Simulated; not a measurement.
## GaN (F-43m): Be_Ga, q = 0

One charge state (0) of a substitutional impurity in GaN (F-43m), run in a cell of 54 host atoms with 1 Ga taken out and 1 Be put in.

Main program and level: unnamed code; plane-wave PAW DFT, r2SCAN; relaxation and single points of a defect supercell.

## Step 1: Starting point

The cell holds 54 atoms: 26 Ga, 27 N and 1 Be. Its edges and angles: a = 9.542 Å, b = 9.542 Å, c = 9.542 Å, α = 60.0°, β = 60.0°, γ = 60.0°. It derives from GaN (space group F-43m). Nearest the centre at fractional (0.333, 0.667, 0.667): Be35 at 0.00 Å, N30 at 1.95 Å, N18 at 1.95 Å, N34 at 1.95 Å, N36 at 1.95 Å, Ga33 at 3.18 Å, Ga17 at 3.18 Å, Ga29 at 3.18 Å.

Coordinates:

```xyz
54
Lattice="0.0000 6.7473 6.7473 6.7473 0.0000 6.7473 6.7473 6.7473 0.0000" Properties=species:S:1:pos:R:3 pbc="T T T"
Ga    0.0000    0.0000    0.0000
N     1.1245    1.1245    1.1245
Ga    2.2491    2.2491    0.0000
N     3.3736    3.3736    1.1245
Ga    4.4982    4.4982    0.0000
N     5.6227    5.6227    1.1245
Ga    2.2491    0.0000    2.2491
N     3.3736    1.1245    3.3736
Ga    4.4982    2.2491    2.2491
N     5.6227    3.3736    3.3736
Ga    6.7473    4.4982    2.2491
N     7.8718    5.6227    3.3736
Ga    4.4982    0.0000    4.4982
N     5.6227    1.1245    5.6227
Ga    6.7473    2.2491    4.4982
N     7.8718    3.3736    5.6227
Ga    8.9964    4.4982    4.4982
N    10.1209    5.6227    5.6227
Ga    0.0000    2.2491    2.2491
N     1.1245    3.3736    3.3736
Ga    2.2491    4.4982    2.2491
N     3.3736    5.6227    3.3736
Ga    4.4982    6.7473    2.2491
N     5.6227    7.8718    3.3736
Ga    2.2491    2.2491    4.4982
N     3.3736    3.3736    5.6227
Ga    4.4982    4.4982    4.4982
N     5.6227    5.6227    5.6227
Ga    6.7473    6.7473    4.4982
N     7.8718    7.8718    5.6227
Ga    4.4982    2.2491    6.7473
N     5.6227    3.3736    7.8718
Ga    6.7473    4.4982    6.7473
N     7.8718    5.6227    7.8718
Be    8.9964    6.7473    6.7473
N    10.1209    7.8718    7.8718
Ga    0.0000    4.4982    4.4982
N     1.1245    5.6227    5.6227
Ga    2.2491    6.7473    4.4982
N     3.3736    7.8718    5.6227
Ga    4.4982    8.9964    4.4982
N     5.6227   10.1209    5.6227
Ga    2.2491    4.4982    6.7473
N     3.3736    5.6227    7.8718
Ga    4.4982    6.7473    6.7473
N     5.6227    7.8718    7.8718
Ga    6.7473    8.9964    6.7473
N     7.8718   10.1209    7.8718
Ga    4.4982    4.4982    8.9964
N     5.6227    5.6227   10.1209
Ga    6.7473    6.7473    8.9964
N     7.8718    7.8718   10.1209
Ga    8.9964    8.9964    8.9964
N    10.1209   10.1209   10.1209
```

Known beforehand: the electronic dielectric constant, 6.00, and the static one, 10.56, computed on the host (DFPT, PBEsol, on the r2SCAN cell), and a cell off the functional's own equilibrium shifts the ionic part.

The cell's shortest repeat is 9.5 Å.

The run is spin-polarised, with the moment locked to 1 μB.

## Step 2: Geometry, r2SCAN

Each atom starts 0.05 Å or so off its site in a random direction: a symmetric start keeps its symmetry, and would miss off-centre moves and Jahn–Teller distortions. Forces are taken on a 2×2×2 shifted mesh. The electron count is odd, so at least one spin is unpaired; this run locks the moment at 1 μB.

Input file q0_M1.relax/input.yaml:

```yaml
crystal:
  lattice:
    - [0.0, 6.74729083, 6.74729083]
    - [6.74729083, 0.0, 6.74729083]
    - [6.74729083, 6.74729083, 0.0]
  atoms:
    - { symbol: Ga, position: [0.0, 0.0, 0.0] }
    - { symbol: "N", position: [0.08333333, 0.08333333, 0.08333333] }
    - { symbol: Ga, position: [0.0, 0.0, 0.33333333] }
    - { symbol: "N", position: [0.08333333, 0.08333333, 0.41666667] }
    - { symbol: Ga, position: [0.0, 0.0, 0.66666667] }
    - { symbol: "N", position: [0.08333333, 0.08333333, 0.75] }
    - { symbol: Ga, position: [0.0, 0.33333333, 0.0] }
    - { symbol: "N", position: [0.08333333, 0.41666667, 0.08333333] }
    - { symbol: Ga, position: [0.0, 0.33333333, 0.33333333] }
    - { symbol: "N", position: [0.08333333, 0.41666667, 0.41666667] }
    - { symbol: Ga, position: [0.0, 0.33333333, 0.66666667] }
    - { symbol: "N", position: [0.08333333, 0.41666667, 0.75] }
    - { symbol: Ga, position: [0.0, 0.66666667, 0.0] }
    - { symbol: "N", position: [0.08333333, 0.75, 0.08333333] }
    - { symbol: Ga, position: [0.0, 0.66666667, 0.33333333] }
    - { symbol: "N", position: [0.08333333, 0.75, 0.41666667] }
    - { symbol: Ga, position: [0.0, 0.66666667, 0.66666667] }
    - { symbol: "N", position: [0.08333333, 0.75, 0.75] }
    - { symbol: Ga, position: [0.33333333, 0.0, 0.0] }
    - { symbol: "N", position: [0.41666667, 0.08333333, 0.08333333] }
    - { symbol: Ga, position: [0.33333333, 0.0, 0.33333333] }
    - { symbol: "N", position: [0.41666667, 0.08333333, 0.41666667] }
    - { symbol: Ga, position: [0.33333333, 0.0, 0.66666667] }
    - { symbol: "N", position: [0.41666667, 0.08333333, 0.75] }
    - { symbol: Ga, position: [0.33333333, 0.33333333, 0.0] }
    - { symbol: "N", position: [0.41666667, 0.41666667, 0.08333333] }
    - { symbol: Ga, position: [0.33333333, 0.33333333, 0.33333333] }
    - { symbol: "N", position: [0.41666667, 0.41666667, 0.41666667] }
    - { symbol: Ga, position: [0.33333333, 0.33333333, 0.66666667] }
    - { symbol: "N", position: [0.41666667, 0.41666667, 0.75] }
    - { symbol: Ga, position: [0.33333333, 0.66666667, 0.0] }
    - { symbol: "N", position: [0.41666667, 0.75, 0.08333333] }
    - { symbol: Ga, position: [0.33333333, 0.66666667, 0.33333333] }
    - { symbol: "N", position: [0.41666667, 0.75, 0.41666667] }
    - { symbol: Be, position: [0.33333333, 0.66666667, 0.66666667] }
    - { symbol: "N", position: [0.41666667, 0.75, 0.75] }
    - { symbol: Ga, position: [0.66666667, 0.0, 0.0] }
    - { symbol: "N", position: [0.75, 0.08333333, 0.08333333] }
    - { symbol: Ga, position: [0.66666667, 0.0, 0.33333333] }
    - { symbol: "N", position: [0.75, 0.08333333, 0.41666667] }
    - { symbol: Ga, position: [0.66666667, 0.0, 0.66666667] }
    - { symbol: "N", position: [0.75, 0.08333333, 0.75] }
    - { symbol: Ga, position: [0.66666667, 0.33333333, 0.0] }
    - { symbol: "N", position: [0.75, 0.41666667, 0.08333333] }
    - { symbol: Ga, position: [0.66666667, 0.33333333, 0.33333333] }
    - { symbol: "N", position: [0.75, 0.41666667, 0.41666667] }
    - { symbol: Ga, position: [0.66666667, 0.33333333, 0.66666667] }
    - { symbol: "N", position: [0.75, 0.41666667, 0.75] }
    - { symbol: Ga, position: [0.66666667, 0.66666667, 0.0] }
    - { symbol: "N", position: [0.75, 0.75, 0.08333333] }
    - { symbol: Ga, position: [0.66666667, 0.66666667, 0.33333333] }
    - { symbol: "N", position: [0.75, 0.75, 0.41666667] }
    - { symbol: Ga, position: [0.66666667, 0.66666667, 0.66666667] }
    - { symbol: "N", position: [0.75, 0.75, 0.75] }
  host:
    repeats: [3, 3, 3]
    atoms:
      - { symbol: Ga, position: [0.0, 0.0, 0.0] }
      - { symbol: "N", position: [0.25, 0.25, 0.25] }
basis:
  ecutwfc: 500
  xc_grid: 2
hamiltonian:
  xc: r2scan
  pseudopotentials: { kind: paw, paw: { folder: soft_1 } }
kpoints:
  mp_grid: { grid: [2, 2, 2], shift: [0.5, 0.5, 0.5] }
magnetization:
  spin_polarized: true
  initial_magnetization: 1
  spin_locking: { lock_magnetization: hard }
scf:
  occupations: { method: fixed }
  max_iter: 100
output:
  forces: true
  charged_corrections:
    epsilon: 6.0
    static_epsilon: 10.56
    defect_position: [0.333333, 0.666667, 0.666667]
relax:
  f_tol: 0.02
  max_steps: 80
  random_displacement: { amplitude: 0.05, seed: 3727 }
checkpoint:
  write: "../q0_M1.relax.run"
  compress: false
  write_wavefunctions: true
  write_every: 100000
```

Command:

```console
$ dft run input.yaml --threads 4 --pin off --max-ram 15073MiB --backend cpu --events-out ev --progress --plain --runs-dir out
```

Numbers of over 12 decimals in the logs are rounded to 6 here.

Log:

```text
[... repeated set-up lines and file paths are left out, and long positions are rounded to six places ...]
Warning: This run holds its total moment fixed (magnetization.spin_locking.lock_magnetization: hard) and mixes its density by anderson or broyden (scf.mixing.algorithm, typed or taken by auto). [...]
Engine: dft, aarch64-unknown-linux-gnu
Pseudopotentials: kind: paw
Pseudopotential: Ga, paw, valence charge 13, recommended cutoff 500 eV (meta_gga), soft_1/Ga.paw
Pseudopotential: N, paw, valence charge 5, recommended cutoff 500 eV (meta_gga), soft_1/N.paw
Pseudopotential: Be, paw, valence charge 2, recommended cutoff 500 eV (meta_gga), soft_1/Be.paw
Functional definition: r2SCAN
  parameter k0 = 0.174
  parameter k1 = 0.065
  parameter a1 = 4.9479
  exchange = r2scan_x(k0 = k0, k1 = k1, a1 = a1)
  correlation = r2scan_c
Crystal: 54 atoms, lattice volume = 614.353 Å³
Basis set: ecut = 500 eV, 15593 PW (Γ), exchange–correlation on 144×144×144 points (8 copies of the dense FFT grid, shifted against one another)
Bands: 292, of which v1, the nominal top of the filled ones, is band 238 counted from 1 (237 counted from 0)
Symmetry: 1 space group operations
k-points: 4 of 8 (time reversal used)
Non-local potential: Ga, projectors of the file, l = 0: 2, l = 1: 2, l = 2: 3, l = 3: 1
Non-local potential: N, projectors of the file, l = 0: 2, l = 1: 2, l = 2: 1
Non-local potential: Be, projectors of the file, l = 0: 2, l = 1: 2, l = 2: 1
PAW form: soft (Blöchl's): semilocal exchange-correlation on the pseudo side does not see the compensation charge
PAW frozen core: Ga, regenerated for the run's functional (the file was generated under x = pbe(κ = 0.804, μ = 0.219515), c = pbe(β = 0.066725))
PAW frozen core: N, regenerated for the run's functional (the file was generated under x = pbe(κ = 0.804, μ = 0.219515), c = pbe(β = 0.066725))
PAW frozen core: Be, regenerated for the run's functional (the file was generated under x = pbe(κ = 0.804, μ = 0.219515), c = pbe(β = 0.066725))
PAW one-centre angular grid: Ga, 590 points (default); XC on 160 Gauss nodes
PAW one-centre angular grid: N, 302 points (default); XC on 160 Gauss nodes
PAW one-centre angular grid: Be, 302 points (default); XC on 224 Gauss nodes
Initial density: superposition of atomic densities (chi_scale 0.1, normalization cell, long waves kept (reshape's long-wave potential 0.13 eV rms))
Starting moments: Σ|m| = 1 μB on 54 of 54 sites
Initial wavefunctions: pseudopotential atomic-orbital guess
Functional: x = r2scan, c = r2scan; τ floored in thin density (d = 2e-4 eV/Å³)
SCF iter   1: F=—  HF=-109074.659272 eV  |F-HF|=—  |Δ(HF+E_count)|=         —  Δρ=5.74e-2 (↑5.68e-2 ↓5.74e-2)  dr2=6.37e1  dr2_τ=1.85e0  dr2_m=4.32e-2  M=1.000 μB ∫|m|=1.034 μB  β_m=1.20  ethr=3.10e-3  ⟨swp⟩=4.0  Hψ=6178  notcnv=0  defer=394
preconditioner: auto → Resta (q_TF=auto, 2.614 Å⁻¹)  ε∞=4.4  [insulator: Δε(μ)=0.064 eV  Ē_g=17.832 eV  n_scr=168 (ndim 8)  ℏωp=32.7 eV  f_vac=0.000  ε∞_Penn≈4.4]
spin=Collinear: Resta preconditioning applied to the charge; magnetization (m = ρ↑ − ρ↓) channel mixes plain (no charge-response kernel on spin).
SCF iter   2: F=—  HF=-109064.135654 eV  |F-HF|=—  |Δ(HF+E_count)|=    1.05e1  Δρ=3.67e-2 (↑3.67e-2 ↓3.60e-2)  dr2=2.29e1  dr2_τ=9.28e-2  dr2_m=1.22e-3  M=1.000 μB ∫|m|=1.201 μB  β_m=1.20  ethr=3.10e-3  ⟨swp⟩=2.0  Hψ=4436  notcnv=0  defer=405  κ⁻¹=1.0e0(r=1)
SCF iter   3: F=—  HF=-109062.413335 eV  |F-HF|=—  |Δ(HF+E_count)|=    1.72e0  Δρ=1.69e-2 (↑1.64e-2 ↓1.69e-2)  dr2=3.70e0  dr2_τ=2.22e-2  dr2_m=2.07e-3  M=1.000 μB ∫|m|=1.270 μB  β_m=1.20  ethr=3.10e-3  ⟨swp⟩=2.0  Hψ=3847  notcnv=0  defer=405  κ⁻¹=7.7e-2(r=2)
SCF iter   4: F=—  HF=-109062.396418 eV  |F-HF|=—  |Δ(HF+E_count)|=   1.69e-2  Δρ=9.25e-3 (↑9.25e-3 ↓9.07e-3)  dr2=1.15e0  dr2_τ=1.14e-2  dr2_m=3.49e-4  M=1.000 μB ∫|m|=1.246 μB  β_m=1.20  ethr=7.80e-4  ⟨swp⟩=2.0  Hψ=2259  notcnv=0  defer=416  κ⁻¹=1.1e-2(r=3)
SCF iter   5: F=—  HF=-109062.338206 eV  |F-HF|=—  |Δ(HF+E_count)|=   5.82e-2  Δρ=2.35e-3 (↑2.35e-3 ↓2.08e-3)  dr2=6.38e-2  dr2_τ=4.85e-4  dr2_m=7.01e-4  M=1.000 μB ∫|m|=1.233 μB  β_m=1.20  ethr=2.43e-4  ⟨swp⟩=2.5  Hψ=3202  notcnv=0  defer=418  κ⁻¹=4.1e-4(r=4)
SCF iter   6: F=—  HF=-109062.366890 eV  |F-HF|=—  |Δ(HF+E_count)|=   2.87e-2  Δρ=1.80e-3 (↑1.55e-3 ↓1.80e-3)  dr2=2.85e-2  dr2_τ=1.90e-4  dr2_m=2.23e-4  M=1.000 μB ∫|m|=1.241 μB  β_m=1.20  ethr=1.34e-5  ⟨swp⟩=2.1  Hψ=3355  notcnv=0  defer=420  κ⁻¹=2.9e-4(r=5)
SCF iter   7: F=—  HF=-109062.385948 eV  |F-HF|=—  |Δ(HF+E_count)|=   1.91e-2  Δρ=9.16e-4 (↑9.16e-4 ↓8.34e-4)  dr2=8.80e-3  dr2_τ=5.57e-5  dr2_m=6.58e-5  M=1.000 μB ∫|m|=1.243 μB  β_m=1.20  ethr=6.00e-6  ⟨swp⟩=3.0  Hψ=3851  notcnv=0  defer=420  κ⁻¹=1.0e-4(r=6)
SCF iter   8: F=—  HF=-109062.389329 eV  |F-HF|=—  |Δ(HF+E_count)|=   3.38e-3  Δρ=2.16e-4 (↑1.68e-4 ↓2.16e-4)  dr2=4.88e-4  dr2_τ=1.36e-5  dr2_m=5.01e-5  M=1.000 μB ∫|m|=1.239 μB  β_m=1.20  ethr=1.85e-6  ⟨swp⟩=2.0  Hψ=3865  notcnv=0  defer=420  κ⁻¹=2.4e-5(r=7)
SCF iter   9: F=—  HF=-109062.389295 eV  |F-HF|=—  |Δ(HF+E_count)|=   3.43e-5  Δρ=1.17e-4 (↑1.12e-4 ↓1.17e-4)  dr2=1.05e-4  dr2_τ=1.57e-6  dr2_m=9.98e-7  M=1.000 μB ∫|m|=1.240 μB  β_m=1.20  ethr=1.03e-7  ⟨swp⟩=2.0  Hψ=3804  notcnv=0  defer=420  κ⁻¹=2.7e-6(r=8)
[...]
relax step   1: F+E_penalty+E_count = -109062.38980533 eV  Δ(F+E_penalty+E_count) = +0.000e0 eV  max|allowed force component| = 1.657e0 eV/Å  Δτ_max = 0.0000 Å  (12 SCF iters, dr2 threshold 1.00e-5 eV, accepted)
[...]
relax step   2: F+E_penalty+E_count = -109063.53838246 eV  Δ(F+E_penalty+E_count) = -1.149e0 eV  max|allowed force component| = 7.378e-1 eV/Å  Δτ_max = 0.1057 Å  (8 SCF iters, dr2 threshold 1.00e-4 eV, accepted)
relax step   3: F+E_penalty+E_count = -109063.86942614 eV  Δ(F+E_penalty+E_count) = -3.310e-1 eV  max|allowed force component| = 1.090e-1 eV/Å  Δτ_max = 0.0496 Å  (8 SCF iters, dr2 threshold 3.40e-5 eV, accepted)
relax step   4: F+E_penalty+E_count = -109063.87153014 eV  Δ(F+E_penalty+E_count) = -2.104e-3 eV  max|allowed force component| = 2.498e-2 eV/Å  Δτ_max = 0.0054 Å  (8 SCF iters, dr2 threshold 7.42e-7 eV, accepted)
[...]
relax step   5: F+E_penalty+E_count = -109063.87168462 eV  Δ(F+E_penalty+E_count) = -1.545e-4 eV  max|allowed force component| = 1.310e-2 eV/Å  Δτ_max = 0.0014 Å  (7 SCF iters, accepted)
NSCF: frozen V_eff on 4 k-points
the band table was solved once a step of the walk had ended and its energy, with any forces and stress, was formed, with the checks that follow a solve (9198 applications of the Hamiltonian). They found nothing against the state; [...]
iter 1 solved again at ethr=1.25e-12 eV; its pass at ethr=3.10e-3 eV (dr2=5.95e-9 eV) is discarded
SCF iter   1: F=—  HF=-109063.871685 eV  |F-HF|=—  |Δ(HF+E_count)|=         —  Δρ=6.07e-7 (↑5.41e-7 ↓6.07e-7)  dr2=5.97e-9  dr2_τ=6.73e-11  dr2_m=2.92e-10  M=1.000 μB ∫|m|=1.247 μB  β_m=1.20  ethr=1.25e-12  ⟨swp⟩=2.0  Hψ=8269  notcnv=0
SCF iter   2: F=-109063.871685 eV  HF=-109063.871685 eV  |F-HF|=4.55e-9  |Δ(HF+E_count)|=   4.32e-9  Δρ=3.72e-7 (↑3.72e-7 ↓3.70e-7)  dr2=2.70e-9  dr2_τ=2.16e-11  dr2_m=1.36e-11  M=1.000 μB ∫|m|=1.247 μB  ethr=1.25e-12  ⟨swp⟩=2.0  Hψ=4268  notcnv=0
SCF 6 converged in 2 iterations: F = -109063.871685 eV  dr2 = 2.70e-9
NSCF: frozen V_eff on 4 k-points
the band table was solved once a step of the walk had ended and its energy, with any forces and stress, was formed, with the checks that follow a solve (7051 applications of the Hamiltonian). They found nothing against the state; [...]
SCF converged after 2 iterations
Stability not checked: this state was not tested for a lower state beside it, because the mixer in use, unlike msr1, does not test its closes by its own steps (another_mixer; see scf.mixing.algorithm and scf.lower_state_search)
Magnetization: 1.0000 μB (238.0000 up, 237.0000 down)
Absolute magnetization: 1.2471 μB (∫|ρ↑−ρ↓|, with the PAW one-centre terms)
Spin contamination: 0.0013 ħ² per cell (⟨S²⟩ above its minimum at these occupations)
Per-site moments (μB) at R_I (Å): [(0.000628398, 0.803029), (0.020010, 0.803157), (0.000653387, 0.801780), [... 51 left out ...]
Free energy (F): -109063.871685 eV
Harris-Foulkes:  -109063.871685 eV  (|F-HF|=4.55e-9)
Internal energy: -109063.871685 eV  (E = F + TS)
E sigma→0 (E₀):  -109063.871685 eV
Fermi energy:    9.177034 (↑ 9.092670, ↓ 9.177034) eV
--- Per-component energies (eV) ---
  E_band       = -497.617207
  E_kinetic    = 6386.385219
  E_local      = -37740.246441  (includes V_loc(G=0)·N_el)
  E_nonlocal   = -1342.847505
  E_hartree    = 23752.202956
  E_xc         = -3085.652487
  E_vxc        = -3739.821332  (∫ρ·V_xc dr)
  E_paw        = -55862.036011  (= ΣΔE_a)
  E_vpaw       = -11769.983600  (= ΣTr[D̂ρ^β])
  E_aug_tail   = 0.000424  (compensation charges beyond the density's cutoff)
  E_vtau       = 204.489836  (kinetic-family band-sum trace: ∫τ·v_τ [+ j·A + Jᵃ·Aᵃ] dr)
  E_ewald      = -41153.887864
  E_core_change = -17.789976  (= ΣΔE_core)
  E_smearing   = -0.000000  (= −TS)
  E_closure    = 0.000000  (closes the sum)
  Σ components = -109063.871685   (vs F -109063.871685, Δ=0.00e0)
--- Forces (eV/Å), atoms counted from 1 ---
  atom   1  Ga    -0.00120498     0.00117499     0.00151445
  atom   2  N      0.00052370    -0.00073623    -0.00249242
  [... 14 atoms left out ...]
  atom  17  Ga    -0.00062415     0.00075242     0.00157114
  atom  18  N      0.00088897    -0.00327739    -0.00273520
  [... 6 atoms left out ...]
  atom  25  Ga    -0.00174141    -0.00075356     0.00101123
  [... 3 atoms left out ...]
  atom  29  Ga     0.00098112    -0.00134091     0.00238214
  atom  30  N     -0.00738453     0.00340168    -0.00523010
  [... 2 atoms left out ...]
  atom  33  Ga     0.00166009     0.00260467     0.00213195
  atom  34  N     -0.00667483    -0.00695174     0.00326650
  atom  35  Be     0.01310827     0.00778562     0.00732318
  atom  36  N     -0.00640802    -0.00694456    -0.00733308
  [... 10 atoms left out ...]
  atom  47  Ga     0.00047538    -0.00039946     0.00086657
  [... 7 atoms left out ...]
  max |Σ_I F_I| component: 7.68e-3 eV/Å
--- Band table (eV; the first three rows and the last of 8) ---
  k-point 0 ↑: bands = ["-7.4908", "-7.0248", "-6.8468", "-6.8465", [... 284 left out ...] "18.5798", "18.7498", "19.3976", "19.8378"]
  k-point 1 ↑: bands = ["-7.3137", "-7.1466", "-7.0108", "-6.9124", [... 284 left out ...] "18.2824", "18.8394", "19.0155", "19.1453"]
  [... further k-points left out ...]
--- Relaxed structure (5 steps of the walk, 5 accepted, 0 SCFs on fresh bases) ---
  F+E_penalty+E_count = -109063.87168462 eV   max|allowed force component| = 1.310e-2 eV/Å
  atoms:
    - { symbol: Ga, position: [-0.000446, -0.001124, 0.000878] }
    - { symbol: N, position: [0.082437, 0.082398, 0.084379] }
    [... 14 atoms left out ...]
    - { symbol: Ga, position: [0.003447, 0.666404, 0.668459] }
    - { symbol: N, position: [0.095893, 0.744500, 0.746522] }
    [... 6 atoms left out ...]
    - { symbol: Ga, position: [0.333376, 0.336366, -0.004058] }
    [... 3 atoms left out ...]
    - { symbol: Ga, position: [0.333350, 0.336552, 0.668483] }
    - { symbol: N, position: [0.411001, 0.429725, 0.746400] }
    [... 2 atoms left out ...]
    - { symbol: Ga, position: [0.333333, 0.666402, 0.338617] }
    - { symbol: N, position: [0.411012, 0.744352, 0.431723] }
    - { symbol: Be, position: [0.334317, 0.665720, 0.668146] }
    - { symbol: N, position: [0.410820, 0.744091, 0.746111] }
    [... 10 atoms left out ...]
    - { symbol: Ga, position: [0.660854, 0.336395, 0.668456] }
    [... 7 atoms left out ...]
```

The job ended after 10 min (4 threads of Arm Neoverse V2, shared host; peak memory 6 GiB; 39 min of CPU time).

Relaxation path:

```csv
step,energy less that of the first step (eV),largest force component (eV/Å)
1,0.0000,1.6572
2,-1.1486,0.7378
3,-1.4796,0.1090
4,-1.4817,0.0250
5,-1.4819,0.0131
```

The atoms that moved most (Å, from the sites as typed, ahead of the random displacement, the mean shift of all atoms taken out):

```csv
atom,dx,dy,dz,length
N36,-0.067,-0.068,-0.068,0.117
N30,0.063,-0.065,0.061,0.109
N34,0.062,0.061,-0.065,0.109
N18,-0.062,0.059,0.059,0.104
Ga29,0.033,0.010,0.033,0.048
Ga33,0.033,0.033,0.010,0.048
Ga17,0.009,0.033,0.033,0.048
Ga5,-0.031,0.032,-0.006,0.045
```

The largest force component ends at 0.0131 eV/Å, within the tolerance of 0.02 eV/Å. The energy fell by 1.48 eV, counted from the randomly displaced start.

Neighbours of Be35 at the end:

```csv
atom,distance (Å)
N36,1.814
N30,1.839
N34,1.842
N18,1.858
Ga53,3.120
Ga31,3.126
Ga23,3.127
Ga47,3.129
Ga51,3.131
Ga25,3.135
Ga21,3.138
Ga13,3.143
Ga29,3.144
Ga5,3.144
Ga33,3.146
Ga17,3.152
```

(Part 1 of 2 ends here.)

[Logs are printed without paths, hosts, clocks, repeated set-up lines and the standing remarks that a program may print on its own settings, such as how far it seeks lower states.]

[Hosts, paths, dates, database ids (printed as entryN), source tags and the programs' standing remarks are cut or masked in the printed files.]

[A defect's name tells the site on which it was built; relaxed atoms can leave that site.]

[For some hosts the program warned that the k-mesh of the response run may be too coarse for force constants and the static dielectric constant; such warnings are not shown here.]
